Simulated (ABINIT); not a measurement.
# CaF2 (Fluorite): G0W0 in ABINIT against the bands in the screening, part 2 of 2

Aim: move the bands in the screening of a G0W0 run on CaF2 (Fluorite) over a wide range.

ABINIT 10.8.3; LDA and many-body steps on it, plane waves. Known limits of the many-body steps: not at the basis limit; coarse k mesh.

So far. Step 2 (Screening, 4×4×4 mesh, 20 bands, screening to 106.1 eV): Local fields lower ε∞ by 6 %. On a Γ-centred mesh this coarse the value itself is usually too large, while a short band sum pulls it down. Step 3 (20 bands): The gap on the mesh goes from 6.95 eV to 11.70 eV, a correction of +4.75 eV.

## Step 5: 28 bands

This step: G0W0 on LDA, plane waves, norm-conserving pseudopotentials.

Contents of run.abi:

```
acell 3*1.0 Angstrom
rprim 
  0.000000000000 2.731000000000 2.731000000000
  2.731000000000 0.000000000000 2.731000000000
  2.731000000000 2.731000000000 -0.000000000000
ntypat 2
znucl 20 9
natom 3
typat 1 2 2
xred 
  0.000000000000 0.000000000000 0.000000000000
  0.250000000000 0.250000000000 0.250000000000
  0.750000000000 0.750000000000 0.750000000000
pp_dirpath "pseudos"
pseudos "Ca.upf, F.upf"
ecut 36
ngkpt 4 4 4
nshiftk 1
shiftk 0 0 0
kptopt 1
chksymbreak 0
istwfk *1
occopt 1
irdwfk 1
optdriver 4
nband 28
gwcalctyp 0
ecutsigx 36
symsigma 1
nkptgw 2
kptgw 
  0.5000000000 0.5000000000 0.0000000000
  0.0000000000 0.0000000000 0.0000000000
bdgw 
  10 14
  10 15
ecuteps 3.9
irdscr 1
ppmodel 1
indata_prefix "in"
outdata_prefix "out"
tmpdata_prefix "tmp"
```

Run with:

```console
$ OMP_NUM_THREADS=1 mpirun -n 4 abinit run.abi > log
```

What it wrote:

```text
.Version 10.8.3 of ABINIT. v10.8.2 released Aug 2026.

 Symmetries : space group Fm -3 m (#225); Bravais cF (face-center cubic)
[... echo of the input left out ...]
== DATASET  1 ==================================================================
-   mpi_nproc: 4, omp_nthreads: 1 (-1 if OMP is not activated)

--- !DatasetInfo
iteration_state: {dtset: 1, }
dimensions: {natom: 3, nkpt: 8, mband: 28, nsppol: 1, nspinor: 1, nspden: 1, mpw: 2874, }
cutoff_energies: {ecut:  36.0, pawecutdg:  -1.0, }
electrons: {nelect:   2.40000000E+01, charge:   0.00000000E+00, occopt:   1.00000000E+00, tsmear:   1.00000000E-02, }

 SIGMA: Calculation of the GW corrections

 Based on a program developped by R.W. Godby, V. Olevano, G. Onida, and L. Reining.
 Incorporated in ABINIT by V. Olevano, G.-M. Rignanese, and M. Torrent.
.Using double precision arithmetic ; gwpc =  8

[... cell and pseudopotentials left out ...]
--------------------------------------------------------------------------------

 ==== K-mesh for the wavefunctions ====
 Number of points in the irreducible wedge :     8
[... list of points left out ...]
 Together with 48 symmetry operations and time-reversal symmetry
 yields    64 points in the full Brillouin Zone.

 ==== Q-mesh for screening function ====
 Number of points in the irreducible wedge :     8
[... list of points left out ...]
 Together with 48 symmetry operations and time-reversal symmetry
 yields    64 points in the full Brillouin Zone.

 vcoul_init : cutoff-mode = AUXILIARY_FUNCTION
 q-points for optical limit:   1
     1)      0.000010    0.000020    0.000030
 setmesh: FFT mesh size selected  =    40x   40x   40
          total number of points  =        64000

 Number of electrons calculated from density =   24.0000; Expected =   24.0000
[...]
number of omega for Sigma on real axis              0
 max omega for Sigma on real axis  [eV]           0.00
 zcut for avoiding poles [eV]                     0.10

 EPSILON^-1 parameters (SCR file):
 dimension of the eps^-1 matrix on file            113
 dimension of the eps^-1 matrix used               113
 number of plane-waves for wavefunctions          2741
 number of bands                                    28
 number of q-points in IBZ                           8
 number of frequencies                               2
 number of real frequencies                          1
 number of imag frequencies                          1

 matrix elements of self-energy operator (all in [eV])

 Perturbative Calculation

--- !SelfEnergy_ee
iteration_state: {dtset: 1, }
kpoint     : [   0.500,    0.500,    0.000, ]
spin       : 1
KS_gap     :    7.900
QP_gap     :   13.050
Delta_QP_KS:    5.150
data: !SigmaeeData |
     Band     E0 <VxcDFT>   SigX SigC(E0)      Z dSigC/dE  Sig(E)    E-E0       E
       10   0.379 -22.250 -29.925   5.338   0.802  -0.247 -24.124  -1.875  -1.496
       11   0.379 -22.250 -29.925   5.338   0.802  -0.247 -24.124  -1.875  -1.496
       12   0.748 -22.832 -30.578   5.409   0.803  -0.246 -24.707  -1.875  -1.127
[...]
--- !SelfEnergy_ee
iteration_state: {dtset: 1, }
kpoint     : [   0.000,    0.000,    0.000, ]
spin       : 1
KS_gap     :    7.206
QP_gap     :   11.238
Delta_QP_KS:    4.032
data: !SigmaeeData |
     Band     E0 <VxcDFT>   SigX SigC(E0)      Z dSigC/dE  Sig(E)    E-E0       E
[...]
14   9.815 -14.791  -7.132  -2.815   0.878  -0.139 -10.539   4.252  14.067
       15   9.815 -14.791  -7.132  -2.815   0.878  -0.139 -10.539   4.252  14.067

== END DATASET(S) ==============================================================
================================================================================

 -outvars: echo values of variables after computation  --------
           etotal      0.0000000000E+00
            nband          28
             nkpt           8
          spgroup         225
 [... the other variables as echoed above ...]

 Calculation completed.
```

Wall time 3.3 s (4 MPI ranks of Arm Neoverse V1, shared host); peak memory 0.55 GiB.

Numbers from this step:

| Quantity | Value |
| --- | --- |
| G0W0 gap on the points computed | 10.94 eV |
| starting gap on the mesh | 6.948 eV |
| k of the valence top | 0.5, 0.5, 0 |
| k of the conduction bottom | 0, 0, 0 |
| Z at the valence top | 0.803 |
| Z at the conduction bottom | 0.892 |
| least direct G0W0 gap on the computed points | 11.24 eV |

Against the run before, the gap moves by −0.765 eV.

## Step 6: Screening, 4×4×4 mesh, 50 bands, screening to 106.1 eV

This step: RPA screening on LDA, plane waves, norm-conserving pseudopotentials.

run.abi: that of step 5 with these lines changed.

```diff
@@ -24,17 +24,8 @@
 irdwfk 1
-optdriver 4
-nband 28
-gwcalctyp 0
-ecutsigx 36
-symsigma 1
-nkptgw 2
-kptgw 
-  0.5000000000 0.5000000000 0.0000000000
-  0.0000000000 0.0000000000 0.0000000000
-bdgw 
-  10 14
-  10 15
+optdriver 3
+nband 50
 ecuteps 3.9
-irdscr 1
-ppmodel 1
+inclvkb 2
+awtr 1
+symchi 1
 indata_prefix "in"
```

What it wrote:

```text
.Version 10.8.3 of ABINIT. v10.8.2 released Aug 2026.

 Symmetries : space group Fm -3 m (#225); Bravais cF (face-center cubic)
[... echo of the input left out ...]
== DATASET  1 ==================================================================
-   mpi_nproc: 4, omp_nthreads: 1 (-1 if OMP is not activated)

--- !DatasetInfo
iteration_state: {dtset: 1, }
dimensions: {natom: 3, nkpt: 8, mband: 50, nsppol: 1, nspinor: 1, nspden: 1, mpw: 2874, }
cutoff_energies: {ecut:  36.0, pawecutdg:  -1.0, }
[...]
--------------------------------------------------------------------------------
[... chi0 elements left out ...]
 For q-point:  0.000010 0.000020 0.000030
  dielectric constant =   2.2356
  dielectric constant without local fields =   2.4047

  Average fulfillment of the sum rule on Im[epsilon] for q-point    1 :     39.93  [%]
[... wings left out ...]
  q-point number  2        q = ( 0.250000, 0.000000, 0.000000) [r.l.u.]
--------------------------------------------------------------------------------
[... chi0 elements left out ...]
  Average fulfillment of the sum rule on Im[epsilon] for q-point    2 :     55.36  [%]

 [... 6 further q-points ...]
```

It took 7.7 s on 4 MPI ranks; peak memory 0.52 GiB; 31 s of CPU time.

This step gave:

```yaml
eps_infinity_with_local_fields_on_this_mesh_along_the_program_s_q_direction: 2.236
the_same_without_local_fields: 2.405
plasma_frequency: 28.50 eV
plane_waves_in_the_screening_matrix: 113
```

## Step 7: 50 bands

This step: G0W0 on LDA, plane waves, norm-conserving pseudopotentials.

run.abi: that of step 6 with these lines changed.

```diff
@@ -24,8 +24,17 @@
 irdwfk 1
-optdriver 3
-nband 50
+optdriver 4
+nband 28
+gwcalctyp 0
+ecutsigx 36
+symsigma 1
+nkptgw 2
+kptgw 
+  0.5000000000 0.5000000000 0.0000000000
+  0.0000000000 0.0000000000 0.0000000000
+bdgw 
+  10 14
+  10 15
 ecuteps 3.9
-inclvkb 2
-awtr 1
-symchi 1
+irdscr 1
+ppmodel 1
 indata_prefix "in"
```

What it wrote:

```text
.Version 10.8.3 of ABINIT. v10.8.2 released Aug 2026.

 Symmetries : space group Fm -3 m (#225); Bravais cF (face-center cubic)
[... echo of the input left out ...]
== DATASET  1 ==================================================================
-   mpi_nproc: 4, omp_nthreads: 1 (-1 if OMP is not activated)

--- !DatasetInfo
iteration_state: {dtset: 1, }
dimensions: {natom: 3, nkpt: 8, mband: 28, nsppol: 1, nspinor: 1, nspden: 1, mpw: 2874, }
cutoff_energies: {ecut:  36.0, pawecutdg:  -1.0, }
[...]
Band     E0 <VxcDFT>   SigX SigC(E0)      Z dSigC/dE  Sig(E)    E-E0       E
[...]
14   9.815 -14.791  -7.132  -2.977   0.881  -0.136 -10.669   4.122  13.937
       15   9.815 -14.791  -7.132  -2.977   0.881  -0.136 -10.669   4.122  13.937

== END DATASET(S) ==============================================================
================================================================================

 -outvars: echo values of variables after computation  --------
           etotal      0.0000000000E+00
            nband          28
             nkpt           8
          spgroup         225
 [... the other variables as echoed above ...]

 Calculation completed.
```

It took 3.3 s on 4 MPI ranks; peak memory 0.55 GiB; 13 s of CPU time.

Numbers from this step:

```
G0W0 gap on the points computed              : 10.60 eV
starting gap on the mesh                     : 6.948 eV
k of the valence top                         : 0.5, 0.5, 0
k of the conduction bottom                   : 0, 0, 0
least direct G0W0 gap on the computed points : 10.91 eV
```

Against the run before, the gap moves by −0.339 eV.

## Step 8: The runs together

Times are wall times on 4 MPI ranks of Arm Neoverse V1, shared host, good to a factor of about two. A run's time includes the screening step that it read.

```csv
run,mesh,bands,screening cutoff (eV),DFT gap (eV),gap on the mesh (eV),direct (eV),ε∞ used,time
20 bands,4×4×4,28,106.1,6.948,11.703,11.991,2.00,6.7 s
28 bands,4×4×4,28,106.1,6.948,10.938,11.238,2.18,7.9 s
50 bands,4×4×4,28,106.1,6.948,10.599,10.909,2.24,11 s
```

## Step 9: Results

```
20 bands     : 11.703 eV
28 bands     : 10.938 eV
50 bands     : 10.599 eV
known limits : not at the basis limit; coarse k mesh
```

The setting moved: bands in the screening. From 20 bands to 50 bands the gap moves by −1.10 eV. The last step still moves it by −0.339 eV. Bands and screening cutoff are coupled, so a series along one setting does not show full convergence. Bands and cutoff are finite, so the gap is not at the basis limit. The miss can reach some tenths of an eV and take either sign; the mesh is an error of its own. In the G0W0 runs levels were corrected at 2 k points alone, so a gap called «on the mesh» is the least over those, and an edge elsewhere would be missed. The 4×4×4 mesh is coarse for this cell, which bears on the long-range parts of exchange and screening.

[Paths, hosts, dates, memory and timing lines, banners, echoed tables and standing remarks are left out of the program output.]

[Logs are printed without paths, hosts, clocks, repeated set-up lines and the standing remarks that a program may print on its own settings, such as how far it seeks lower states.]

[Runs of the session that timed out or met a known fault of the program may be left out.]

[Hosts, paths, dates, database ids (printed as entryN), source tags and the programs' standing remarks are cut or masked in the printed files.]

[G0W0 gaps are taken among the corrected bands and points alone; a level outside them can change the order at an edge.]

[Where the unnamed code stands beside ABINIT at settings called matched, ABINIT's density can come from a denser mesh and the files from another edition; pairs whose starting gaps differed by over 0.03 eV were left out, so agreement reads better than it is.]
